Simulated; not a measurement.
# Charge state −1 of V_O in SiO2 (P3_121)

How does the lattice of SiO2 (P3_121) respond to V_O at charge −1, and which states lie at the filling edge? The model is a cell of 54 host atoms with 1 O taken out.

Method: plane-wave PAW DFT, r2SCAN; relaxation and single points of a defect supercell at fixed charge in a uniform background.

## (1) The structure

The cell holds 53 atoms: 18 Si and 35 O. Cell: a = 8.524 Å, b = 8.524 Å, c = 10.833 Å, α = 90.0°, β = 90.0°, γ = 120.0°. It derives from SiO2 (space group P3_121). Nearest the centre at fractional (0.481, 0.375, 0.559): Si29 at 1.61 Å, Si35 at 1.62 Å, O46 at 2.62 Å, O45 at 2.62 Å, O26 at 2.62 Å, O49 at 2.64 Å, O42 at 2.65 Å, O10 at 2.65 Å. The cell carries charge −1.

The host's dielectric constants go in as inputs: (2.49, 2.49, 2.52) for the electrons alone, (4.64, 4.64, 4.86) with the ions, computed on the host (DFPT, PBEsol, on the r2SCAN cell), and a cell off the functional's own equilibrium shifts the ionic part.

The cell's shortest repeat is 8.5 Å.

The run is spin-polarised, with the moment locked to 1 μB.

## (2) Relaxing the atoms, r2SCAN

Each atom starts 0.05 Å or so off its site in a random direction. Forces are taken at one point at (¼, ¼, ¼). The cell holds 1 electron more than the neutral one, with a uniform background that keeps it neutral on the whole. The electron count is odd, so at least one spin is unpaired; this run locks the moment at 1 μB.

Input file qm1_M1.relax/input.yaml:

```yaml
crystal:
  lattice:
    - [7.3816531, 4.2617994, 0.0]
    - [-7.3816531, 4.2617994, 0.0]
    - [0.0, 0.0, 10.83306953]
  atoms:
    - { symbol: Si, position: [0.02068581, 0.51034291, 0.0] }
    - { symbol: Si, position: [0.35401914, 0.17700957, 0.0] }
    - { symbol: Si, position: [0.68735248, 0.84367624, 0.0] }
    - { symbol: Si, position: [0.15632376, 0.31264752, 0.33333333] }
    - { symbol: Si, position: [0.48965709, 0.97931419, 0.33333333] }
    - { symbol: Si, position: [0.82299043, 0.64598086, 0.33333333] }
    - { symbol: Si, position: [0.15632376, 0.84367624, 0.16666667] }
    - { symbol: Si, position: [0.48965709, 0.51034291, 0.16666667] }
    - { symbol: Si, position: [0.82299043, 0.17700957, 0.16666667] }
    - { symbol: O, position: [0.22741702, 0.18579598, 0.39229212] }
    - { symbol: O, position: [0.56075035, 0.85246265, 0.39229212] }
    - { symbol: O, position: [0.89408368, 0.51912931, 0.39229212] }
    - { symbol: O, position: [0.14753735, 0.7082877, 0.05895878] }
    - { symbol: O, position: [0.48087069, 0.37495437, 0.05895878] }
    - { symbol: O, position: [0.81420402, 0.04162103, 0.05895878] }
    - { symbol: O, position: [0.2917123, 0.43924965, 0.22562545] }
    - { symbol: O, position: [0.62504563, 0.10591632, 0.22562545] }
    - { symbol: O, position: [0.95837897, 0.77258298, 0.22562545] }
    - { symbol: O, position: [0.22741702, 0.04162103, 0.10770788] }
    - { symbol: O, position: [0.56075035, 0.7082877, 0.10770788] }
    - { symbol: O, position: [0.89408368, 0.37495437, 0.10770788] }
    - { symbol: O, position: [0.2917123, 0.85246265, 0.27437455] }
    - { symbol: O, position: [0.62504563, 0.51912931, 0.27437455] }
    - { symbol: O, position: [0.95837897, 0.18579598, 0.27437455] }
    - { symbol: O, position: [0.14753735, 0.43924965, 0.44104122] }
    - { symbol: O, position: [0.48087069, 0.10591632, 0.44104122] }
    - { symbol: O, position: [0.81420402, 0.77258298, 0.44104122] }
    - { symbol: Si, position: [0.02068581, 0.51034291, 0.5] }
    - { symbol: Si, position: [0.35401914, 0.17700957, 0.5] }
    - { symbol: Si, position: [0.68735248, 0.84367624, 0.5] }
    - { symbol: Si, position: [0.15632376, 0.31264752, 0.83333333] }
    - { symbol: Si, position: [0.48965709, 0.97931419, 0.83333333] }
    - { symbol: Si, position: [0.82299043, 0.64598086, 0.83333333] }
    - { symbol: Si, position: [0.15632376, 0.84367624, 0.66666667] }
    - { symbol: Si, position: [0.48965709, 0.51034291, 0.66666667] }
    - { symbol: Si, position: [0.82299043, 0.17700957, 0.66666667] }
    - { symbol: O, position: [0.22741702, 0.18579598, 0.89229212] }
    - { symbol: O, position: [0.56075035, 0.85246265, 0.89229212] }
    - { symbol: O, position: [0.89408368, 0.51912931, 0.89229212] }
    - { symbol: O, position: [0.14753735, 0.7082877, 0.55895878] }
    - { symbol: O, position: [0.81420402, 0.04162103, 0.55895878] }
    - { symbol: O, position: [0.2917123, 0.43924965, 0.72562545] }
    - { symbol: O, position: [0.62504563, 0.10591632, 0.72562545] }
    - { symbol: O, position: [0.95837897, 0.77258298, 0.72562545] }
    - { symbol: O, position: [0.22741702, 0.04162103, 0.60770788] }
    - { symbol: O, position: [0.56075035, 0.7082877, 0.60770788] }
    - { symbol: O, position: [0.89408368, 0.37495437, 0.60770788] }
    - { symbol: O, position: [0.2917123, 0.85246265, 0.77437455] }
    - { symbol: O, position: [0.62504563, 0.51912931, 0.77437455] }
    - { symbol: O, position: [0.95837897, 0.18579598, 0.77437455] }
    - { symbol: O, position: [0.14753735, 0.43924965, 0.94104122] }
    - { symbol: O, position: [0.48087069, 0.10591632, 0.94104122] }
    - { symbol: O, position: [0.81420402, 0.77258298, 0.94104122] }
  host:
    repeats: [1, 1, 2]
    atoms:
      - { symbol: Si, position: [0.02068581, 0.51034291, 0.0] }
      - { symbol: Si, position: [0.35401914, 0.17700957, 0.0] }
      # ... 25 more atoms of the perfect host
total_charge: -1
basis:
  ecutwfc: 500
  xc_grid: 2
hamiltonian:
  xc: r2scan
  pseudopotentials: { kind: paw, paw: { folder: soft_1 } }
kpoints:
  mp_grid: { grid: [1, 1, 1], shift: [0.25, 0.25, 0.25] }
magnetization:
  spin_polarized: true
  initial_magnetization: 1
  spin_locking: { lock_magnetization: hard }
scf:
  occupations: { method: fixed }
  max_iter: 60
output:
  forces: true
  charged_corrections:
    epsilon: [2.49, 2.49, 2.52]
    static_epsilon: [4.64, 4.64, 4.86]
    defect_position: [0.480871, 0.374954, 0.558959]
relax:
  f_tol: 0.02
  max_steps: 80
  random_displacement: { amplitude: 0.05, seed: 805 }
checkpoint:
  write: "../qm1_M1.relax.run"
  compress: false
  write_wavefunctions: true
  write_every: 100000
```

Launch:

```bash
$ dft run input.yaml --threads 4 --pin off --max-ram 7536MiB --backend cpu --events-out ev --progress --plain --runs-dir out
```

Numbers of over 12 decimals in the logs are rounded to 6 here.

Log:

```text
[... repeated set-up lines and file paths are left out, and long positions are rounded to six places ...]
Warning: This run holds its total moment fixed (magnetization.spin_locking.lock_magnetization: hard) and mixes its density by anderson or broyden (scf.mixing.algorithm, typed or taken by auto). [...]
Engine: dft, aarch64-unknown-linux-gnu
Pseudopotentials: kind: paw
Pseudopotential: Si, paw, valence charge 4, recommended cutoff 500 eV (meta_gga), soft_1/Si.paw
Pseudopotential: O, paw, valence charge 6, recommended cutoff 500 eV (meta_gga), soft_1/O.paw
Functional definition: r2SCAN
  parameter k0 = 0.174
  parameter k1 = 0.065
  parameter a1 = 4.9479
  exchange = r2scan_x(k0 = k0, k1 = k1, a1 = a1)
  correlation = r2scan_c
Crystal: 53 atoms, lattice volume = 681.598 Å³
Basis set: ecut = 500 eV, 17319 PW (Γ), exchange–correlation on 128×128×160 points (8 copies of the dense FFT grid, shifted against one another)
Bands: 195, of which v1, the nominal top of the filled ones, is band 142 counted from 1 (141 counted from 0)
Symmetry: 1 space group operations
k-points: 1
Non-local potential: Si, projectors of the file, l = 0: 2, l = 1: 2, l = 2: 1
Non-local potential: O, projectors of the file, l = 0: 2, l = 1: 2, l = 2: 1
PAW form: soft (Blöchl's): semilocal exchange-correlation on the pseudo side does not see the compensation charge
PAW frozen core: Si, regenerated for the run's functional (the file was generated under x = pbe(κ = 0.804, μ = 0.219515), c = pbe(β = 0.066725))
PAW frozen core: O, regenerated for the run's functional (the file was generated under x = pbe(κ = 0.804, μ = 0.219515), c = pbe(β = 0.066725))
PAW one-centre angular grid: Si, 302 points (default); XC on 160 Gauss nodes
PAW one-centre angular grid: O, 302 points (default); XC on 160 Gauss nodes
Initial density: superposition of atomic densities (chi_scale 0.1, normalization cell, long waves kept (reshape's long-wave potential 0.22 eV rms))
Starting moments: Σ|m| = 1 μB on 53 of 53 sites
Initial wavefunctions: pseudopotential atomic-orbital guess
Functional: x = r2scan, c = r2scan; τ floored in thin density (d = 2e-4 eV/Å³)
SCF iter   1: F=—  HF=-31476.340005 eV  |F-HF|=—  |Δ(HF+E_count)|=         —  Δρ=6.18e-2 (↑6.10e-2 ↓6.18e-2)  dr2=9.56e1  dr2_τ=2.91e0  dr2_m=1.16e-1  M=1.000 μB ∫|m|=1.023 μB  β_m=1.20  ethr=3.10e-3  ⟨swp⟩=5.0  Hψ=1306  notcnv=0  defer=100
preconditioner: auto → Resta (q_TF=auto, 2.357 Å⁻¹)  ε∞=2.9  [insulator: Δε(μ)=1.527 eV  Ē_g=15.059 eV  n_scr=158 (ndim 8)  ℏωp=20.8 eV  f_vac=0.005  ε∞_Penn≈2.9]
spin=Collinear: Resta preconditioning applied to the charge; magnetization (m = ρ↑ − ρ↓) channel mixes plain (no charge-response kernel on spin).
SCF iter   2: F=—  HF=-31459.335588 eV  |F-HF|=—  |Δ(HF+E_count)|=    1.70e1  Δρ=3.11e-2 (↑3.11e-2 ↓3.10e-2)  dr2=2.61e1  dr2_τ=2.81e-1  dr2_m=3.31e-3  M=1.000 μB ∫|m|=1.123 μB  β_m=1.20  ethr=3.10e-3  ⟨swp⟩=3.0  Hψ=707  notcnv=0  defer=101  κ⁻¹=1.0e0(r=1)
SCF iter   3: F=—  HF=-31457.429356 eV  |F-HF|=—  |Δ(HF+E_count)|=    1.91e0  Δρ=1.58e-2 (↑1.58e-2 ↓1.58e-2)  dr2=3.96e0  dr2_τ=6.05e-2  dr2_m=2.64e-3  M=1.000 μB ∫|m|=1.194 μB  β_m=1.20  ethr=3.10e-3  ⟨swp⟩=3.0  Hψ=640  notcnv=0  defer=101  κ⁻¹=5.5e-2(r=2)
SCF iter   4: F=—  HF=-31457.833585 eV  |F-HF|=—  |Δ(HF+E_count)|=   4.04e-1  Δρ=9.74e-3 (↑9.41e-3 ↓9.74e-3)  dr2=1.09e0  dr2_τ=2.53e-2  dr2_m=2.93e-3  M=1.000 μB ∫|m|=1.130 μB  β_m=1.20  ethr=1.40e-3  ⟨swp⟩=3.0  Hψ=372  notcnv=0  defer=101  κ⁻¹=9.9e-3(r=3)
SCF iter   5: F=—  HF=-31458.032031 eV  |F-HF|=—  |Δ(HF+E_count)|=   1.98e-1  Δρ=2.01e-3 (↑2.01e-3 ↓1.79e-3)  dr2=1.58e-1  dr2_τ=9.09e-4  dr2_m=1.24e-3  M=1.000 μB ∫|m|=1.097 μB  β_m=1.20  ethr=3.86e-4  ⟨swp⟩=3.0  Hψ=573  notcnv=0  defer=103  κ⁻¹=4.1e-4(r=4)
SCF iter   6: F=—  HF=-31458.024676 eV  |F-HF|=—  |Δ(HF+E_count)|=   7.35e-3  Δρ=1.53e-3 (↑1.48e-3 ↓1.53e-3)  dr2=7.23e-2  dr2_τ=6.69e-4  dr2_m=1.12e-4  M=1.000 μB ∫|m|=1.091 μB  β_m=1.20  ethr=5.57e-5  ⟨swp⟩=2.5  Hψ=358  notcnv=0  defer=103  κ⁻¹=3.3e-4(r=5)
SCF iter   7: F=—  HF=-31458.044104 eV  |F-HF|=—  |Δ(HF+E_count)|=   1.94e-2  Δρ=7.28e-4 (↑7.28e-4 ↓4.88e-4)  dr2=1.46e-2  dr2_τ=1.35e-4  dr2_m=6.58e-4  M=1.000 μB ∫|m|=1.090 μB  β_m=1.20  ethr=2.55e-5  ⟨swp⟩=4.0  Hψ=500  notcnv=0  defer=103  κ⁻¹=2.3e-5(r=6)
SCF iter   8: F=—  HF=-31458.044355 eV  |F-HF|=—  |Δ(HF+E_count)|=   2.51e-4  Δρ=4.54e-4 (↑4.54e-4 ↓3.99e-4)  dr2=4.68e-3  dr2_τ=7.12e-5  dr2_m=1.03e-4  M=1.000 μB ∫|m|=1.094 μB  β_m=1.20  ethr=5.15e-6  ⟨swp⟩=2.5  Hψ=415  notcnv=0  defer=103  κ⁻¹=9.1e-6(r=7)
SCF iter   9: F=—  HF=-31458.046250 eV  |F-HF|=—  |Δ(HF+E_count)|=   1.89e-3  Δρ=2.11e-4 (↑1.95e-4 ↓2.11e-4)  dr2=6.93e-4  dr2_τ=1.42e-5  dr2_m=2.21e-5  M=1.000 μB ∫|m|=1.099 μB  β_m=1.20  ethr=1.65e-6  ⟨swp⟩=3.0  Hψ=497  notcnv=0  defer=103  κ⁻¹=2.6e-6(r=8)
SCF iter  10: F=—  HF=-31458.046776 eV  |F-HF|=—  |Δ(HF+E_count)|=   5.27e-4  Δρ=7.26e-5 (↑7.26e-5 ↓5.72e-5)  dr2=1.54e-4  dr2_τ=1.39e-6  dr2_m=5.20e-6  M=1.000 μB ∫|m|=1.097 μB  β_m=1.20  ethr=2.45e-7  ⟨swp⟩=2.5  Hψ=512  notcnv=0  defer=103  κ⁻¹=3.1e-6(r=8)
SCF iter  11: F=—  HF=-31458.046801 eV  |F-HF|=—  |Δ(HF+E_count)|=   2.48e-5  Δρ=3.45e-5 (↑3.01e-5 ↓3.45e-5)  dr2=1.85e-5  dr2_τ=4.48e-7  dr2_m=3.40e-7  M=1.000 μB ∫|m|=1.097 μB  β_m=1.20  ethr=5.45e-8  ⟨swp⟩=2.5  Hψ=490  notcnv=0  defer=103  κ⁻¹=5.7e-6(r=8)
SCF iter  12: F=—  HF=-31458.046810 eV  |F-HF|=—  |Δ(HF+E_count)|=   9.07e-6  Δρ=1.75e-5 (↑1.75e-5 ↓1.59e-5)  dr2=5.54e-6  dr2_τ=1.26e-7  dr2_m=5.04e-8  M=1.000 μB ∫|m|=1.097 μB  β_m=1.20  ethr=3.53e-9  ⟨swp⟩=5.0  Hψ=1180  notcnv=0  κ⁻¹=2.4e-6(r=8)
SCF iter  13: F=—  HF=-31458.046814 eV  |F-HF|=—  |Δ(HF+E_count)|=   3.28e-6  Δρ=8.20e-6 (↑8.20e-6 ↓8.07e-6)  dr2=1.38e-6  dr2_τ=2.56e-8  dr2_m=4.88e-8  M=1.000 μB ∫|m|=1.097 μB  β_m=1.20  ethr=1.96e-9  ⟨swp⟩=4.0  Hψ=897  notcnv=0  κ⁻¹=6.2e-6(r=8)
SCF iter  14: F=-31458.046814 eV  HF=-31458.046814 eV  |F-HF|=2.68e-9  |Δ(HF+E_count)|=   3.35e-7  Δρ=3.77e-6 (↑3.75e-6 ↓3.77e-6)  dr2=2.67e-7  dr2_τ=4.33e-9  dr2_m=4.81e-9  M=1.000 μB ∫|m|=1.097 μB  ethr=4.86e-10  ⟨swp⟩=4.0  Hψ=887  notcnv=0
SCF 1 converged in 14 iterations: F = -31458.046814 eV  dr2 = 2.67e-7
  greatest PAW one-centre occupation: 0.886 electrons in one spin orbital (limit 2), on the O atom at site 25 (counted from 0), in its partial waves of l = 0
relax step   1: F+E_penalty+E_count = -31458.04681400 eV  Δ(F+E_penalty+E_count) = +0.000e0 eV  max|allowed force component| = 5.139e0 eV/Å  Δτ_max = 0.0000 Å  (14 SCF iters, dr2 threshold 1.00e-5 eV, accepted)
[... the SCF cycles and remarks between the steps are left out from here to the last step ...]
[...]
SCF iter   4: F=—  HF=-31461.855507 eV  |F-HF|=—  |Δ(HF+E_count)|=   3.80e-5  Δρ=3.89e-5 (↑3.78e-5 ↓3.89e-5)  dr2=1.69e-5  dr2_τ=3.69e-7  dr2_m=1.34e-7  M=1.000 μB ∫|m|=1.128 μB  β_m=1.20  ethr=3.94e-8  ⟨swp⟩=2.0  Hψ=532  notcnv=0  defer=98  κ⁻¹=9.7e-4(r=3)
SCF iter   5: F=—  HF=-31461.855912 eV  |F-HF|=—  |Δ(HF+E_count)|=   4.04e-4  Δρ=1.65e-5 (↑1.64e-5 ↓1.65e-5)  dr2=3.43e-6  dr2_τ=8.40e-8  dr2_m=1.47e-8  M=1.000 μB ∫|m|=1.128 μB  β_m=1.20  ethr=5.96e-9  ⟨swp⟩=3.0  Hψ=491  notcnv=0  defer=97  κ⁻¹=2.5e-4(r=4)
SCF iter   6: F=—  HF=-31461.855913 eV  |F-HF|=—  |Δ(HF+E_count)|=   1.22e-6  Δρ=6.45e-6 (↑5.95e-6 ↓6.45e-6)  dr2=7.44e-7  dr2_τ=1.12e-8  dr2_m=7.42e-9  M=1.000 μB ∫|m|=1.128 μB  β_m=1.20  ethr=1.21e-9  ⟨swp⟩=2.0  Hψ=460  notcnv=0  defer=97  κ⁻¹=6.5e-5(r=5)
SCF iter   7: F=—  HF=-31461.855913 eV  |F-HF|=—  |Δ(HF+E_count)|=   5.47e-7  Δρ=2.41e-6 (↑2.12e-6 ↓2.41e-6)  dr2=1.12e-7  dr2_τ=2.11e-9  dr2_m=3.14e-9  M=1.000 μB ∫|m|=1.128 μB  β_m=1.20  ethr=2.63e-10  ⟨swp⟩=2.0  Hψ=463  notcnv=0  defer=97  κ⁻¹=1.2e-5(r=6)
SCF iter   8: F=—  HF=-31461.855914 eV  |F-HF|=—  |Δ(HF+E_count)|=   1.34e-7  Δρ=1.49e-6 (↑1.49e-6 ↓1.44e-6)  dr2=3.37e-8  dr2_τ=6.75e-10  dr2_m=5.23e-10  M=1.000 μB ∫|m|=1.128 μB  β_m=1.20  ethr=3.53e-11  ⟨swp⟩=5.0  Hψ=1156  notcnv=0  κ⁻¹=3.0e-6(r=7)
SCF iter   9: F=-31461.855914 eV  HF=-31461.855914 eV  |F-HF|=9.88e-9  |Δ(HF+E_count)|=   2.10e-8  Δρ=8.23e-7 (↑8.06e-7 ↓8.23e-7)  dr2=1.29e-8  dr2_τ=2.17e-10  dr2_m=4.79e-11  M=1.000 μB ∫|m|=1.128 μB  ethr=1.19e-11  ⟨swp⟩=4.0  Hψ=899  notcnv=0
SCF 14 converged in 9 iterations: F = -31461.855914 eV  dr2 = 1.29e-8
relax step  14: F+E_penalty+E_count = -31461.85591363 eV  Δ(F+E_penalty+E_count) = -3.357e-4 eV  max|allowed force component| = 1.035e-2 eV/Å  Δτ_max = 0.0071 Å  (9 SCF iters, accepted)
NSCF: frozen V_eff on 1 k-points
the band table was solved once a step of the walk had ended and its energy, with any forces and stress, was formed, with the checks that follow a solve (2248 applications of the Hamiltonian). They found nothing against the state; [...]
iter 1 solved again at ethr=4.56e-12 eV; its pass at ethr=3.10e-3 eV (dr2=1.29e-8 eV) is discarded
SCF iter   1: F=—  HF=-31461.855914 eV  |F-HF|=—  |Δ(HF+E_count)|=         —  Δρ=8.24e-7 (↑8.07e-7 ↓8.24e-7)  dr2=1.29e-8  dr2_τ=2.17e-10  dr2_m=4.73e-11  M=1.000 μB ∫|m|=1.128 μB  β_m=1.20  ethr=4.56e-12  ⟨swp⟩=1.0  Hψ=1088  notcnv=0
SCF iter   2: F=-31461.855914 eV  HF=-31461.855914 eV  |F-HF|=6.40e-9  |Δ(HF+E_count)|=   4.50e-9  Δρ=6.07e-7 (↑6.00e-7 ↓6.07e-7)  dr2=7.78e-9  dr2_τ=1.19e-10  dr2_m=4.49e-12  M=1.000 μB ∫|m|=1.128 μB  ethr=4.56e-12  ⟨swp⟩=3.0  Hψ=683  notcnv=0
SCF 15 converged in 2 iterations: F = -31461.855914 eV  dr2 = 7.78e-9
NSCF: frozen V_eff on 1 k-points
the band table was solved once a step of the walk had ended and its energy, with any forces and stress, was formed, with the checks that follow a solve (1484 applications of the Hamiltonian). They found nothing against the state; [...]
SCF converged after 2 iterations
Stability not checked: this state was not tested for a lower state beside it, because the mixer in use, unlike msr1, does not test its closes by its own steps (another_mixer; see scf.mixing.algorithm and scf.lower_state_search)
Magnetization: 1.0000 μB (142.0000 up, 141.0000 down)
Absolute magnetization: 1.1313 μB (∫|ρ↑−ρ↓|, with the PAW one-centre terms)
Spin contamination: 0.0102 ħ² per cell (⟨S²⟩ above its minimum at these occupations)
Per-site moments (μB) at R_I (Å): [(8.759633001445208e-7, 0.664616), (2.3964334769040305e-5, 0.662216), (-1.894272454183384e-5, 0.663719), [... 50 left out ...]
Free energy (F): -31461.855914 eV
Harris-Foulkes:  -31461.855914 eV  (|F-HF|=6.40e-9)
Internal energy: -31461.855914 eV  (E = F + TS)
E sigma→0 (E₀):  -31461.855914 eV
Fermi energy:    7.260058 (↑ 7.260058, ↓ 3.278385) eV
--- Per-component energies (eV) ---
  E_band       = -1430.164715
  E_kinetic    = 6885.068202
  E_local      = -17412.180211  (includes V_loc(G=0)·N_el)
  E_nonlocal   = 2194.058469
  E_hartree    = 6424.026533
  E_xc         = -3476.777317
  E_vxc        = -4573.945791  (∫ρ·V_xc dr)
  E_paw        = -15137.645567  (= ΣΔE_a)
  E_vpaw       = -1656.579713  (= ΣTr[D̂ρ^β])
  E_aug_tail   = 0.009908  (compensation charges beyond the density's cutoff)
  E_vtau       = 285.351272  (kinetic-family band-sum trace: ∫τ·v_τ [+ j·A + Jᵃ·Aᵃ] dr)
  E_ewald      = -10935.922195
  E_core_change = -2.493735  (= ΣΔE_core)
  E_smearing   = -0.000000  (= −TS)
  E_closure    = -0.000000  (closes the sum)
  E_deformation_potential = -11.705615  (in the stress; not in F)
  Σ components = -31461.855914   (vs F -31461.855914, Δ=0.00e0)
--- Forces (eV/Å), atoms counted from 1 ---
  atom   1  Si     0.00023187    -0.00033758     0.00037850
  atom   2  Si    -0.00075569     0.00401662     0.00437954
  [... 7 atoms left out ...]
  atom  10  O     -0.00068424     0.00121206     0.00334153
  [... 12 atoms left out ...]
  atom  23  O      0.00287936     0.00033997     0.00118517
  [... 1 atom left out ...]
  atom  25  O     -0.00104201    -0.00240396     0.00362860
  atom  26  O     -0.00052992     0.00040235     0.00444383
  [... 2 atoms left out ...]
  atom  29  Si    -0.00741385    -0.01028209     0.00182191
  [... 5 atoms left out ...]
  atom  35  Si    -0.00063079    -0.00495676    -0.00071319
  [... 6 atoms left out ...]
  atom  42  O     -0.00006778    -0.00097626     0.00080749
  [... 2 atoms left out ...]
  atom  45  O      0.00524743    -0.00380572    -0.00337618
  atom  46  O      0.00058883    -0.00829068     0.00677297
  [... 2 atoms left out ...]
  atom  49  O     -0.00370011     0.00267141     0.00328652
  [... 4 atoms left out ...]
  max |Σ_I F_I| component: 6.51e-4 eV/Å
--- Charged-cell corrections in eV (Makov–Payne, q = -1.000 e, ε = [4.640, 4.640, 4.860]) ---
  F (periodic)     = -31461.855914  (uncorrected; the corrections below are reported, never added to it)
  E_corr1          = +0.482104  (monopole, q²α_M/2ε̄L, of the cell on which ε is isotropic)
  F Makov-Payne    = -31461.373810  (F + E_corr1; no measured alignment; for a localised charge, not one spread in a band: unchecked)
  no potential alignment in this run, which stands beside a crystal: run the host's input off dft write-host-input, and read the two finished runs by dft place-levels (neither reads a slab, a wire or a sheet, whose cell leaves a vacuum)
--- Band table (eV) ---
  k-point 0 ↑: bands = ["-18.3300", "-18.2061", "-18.1474", "-18.0559", [... 187 left out ...] "14.7055", "14.7629", "14.8536", "14.9152"]
  k-point 0 ↓: bands = ["-18.3277", "-18.2049", "-18.1454", "-18.0522", [... 187 left out ...] "14.7331", "14.8126", "14.8776", "14.9538"]
--- Relaxed structure (14 steps of the walk, 13 accepted, 0 SCFs on fresh bases) ---
  F+E_penalty+E_count = -31461.85591363 eV   max|allowed force component| = 1.035e-2 eV/Å
  atoms:
    - { symbol: Si, position: [0.032801, 0.517223, -0.001342] }
    - { symbol: Si, position: [0.353798, 0.174251, 0.002451] }
    [... 7 atoms left out ...]
    - { symbol: O, position: [0.211391, 0.170454, 0.386629] }
    [... 12 atoms left out ...]
    - { symbol: O, position: [0.623258, 0.518987, 0.276006] }
    [... 1 atom left out ...]
    - { symbol: O, position: [0.146827, 0.443797, 0.433182] }
    - { symbol: O, position: [0.485877, 0.134151, 0.445553] }
    [... 2 atoms left out ...]
    - { symbol: Si, position: [0.353961, 0.208277, 0.506717] }
    [... 5 atoms left out ...]
    - { symbol: Si, position: [0.496887, 0.461895, 0.655649] }
    [... 6 atoms left out ...]
    - { symbol: O, position: [0.298593, 0.420325, 0.718895] }
    [... 2 atoms left out ...]
    - { symbol: O, position: [0.225598, 0.042590, 0.604924] }
    - { symbol: O, position: [0.556563, 0.658879, 0.584752] }
    [... 2 atoms left out ...]
    - { symbol: O, position: [0.622975, 0.532688, 0.788280] }
    [... 4 atoms left out ...]
```

Elapsed: 4.5 min, on 4 threads of Arm Neoverse V2, shared host; peak memory 2.2 GiB; 18 min of CPU time.

[end of part 1 of 2]

[Logs are printed without paths, hosts, clocks, repeated set-up lines and the standing remarks that a program may print on its own settings, such as how far it seeks lower states.]

[Hosts, paths, dates, database ids (printed as entryN), source tags and the programs' standing remarks are cut or masked in the printed files.]

[A defect's name tells the site on which it was built; relaxed atoms can leave that site.]

[For some hosts the program warned that the k-mesh of the response run may be too coarse for force constants and the static dielectric constant; such warnings are not shown here.]
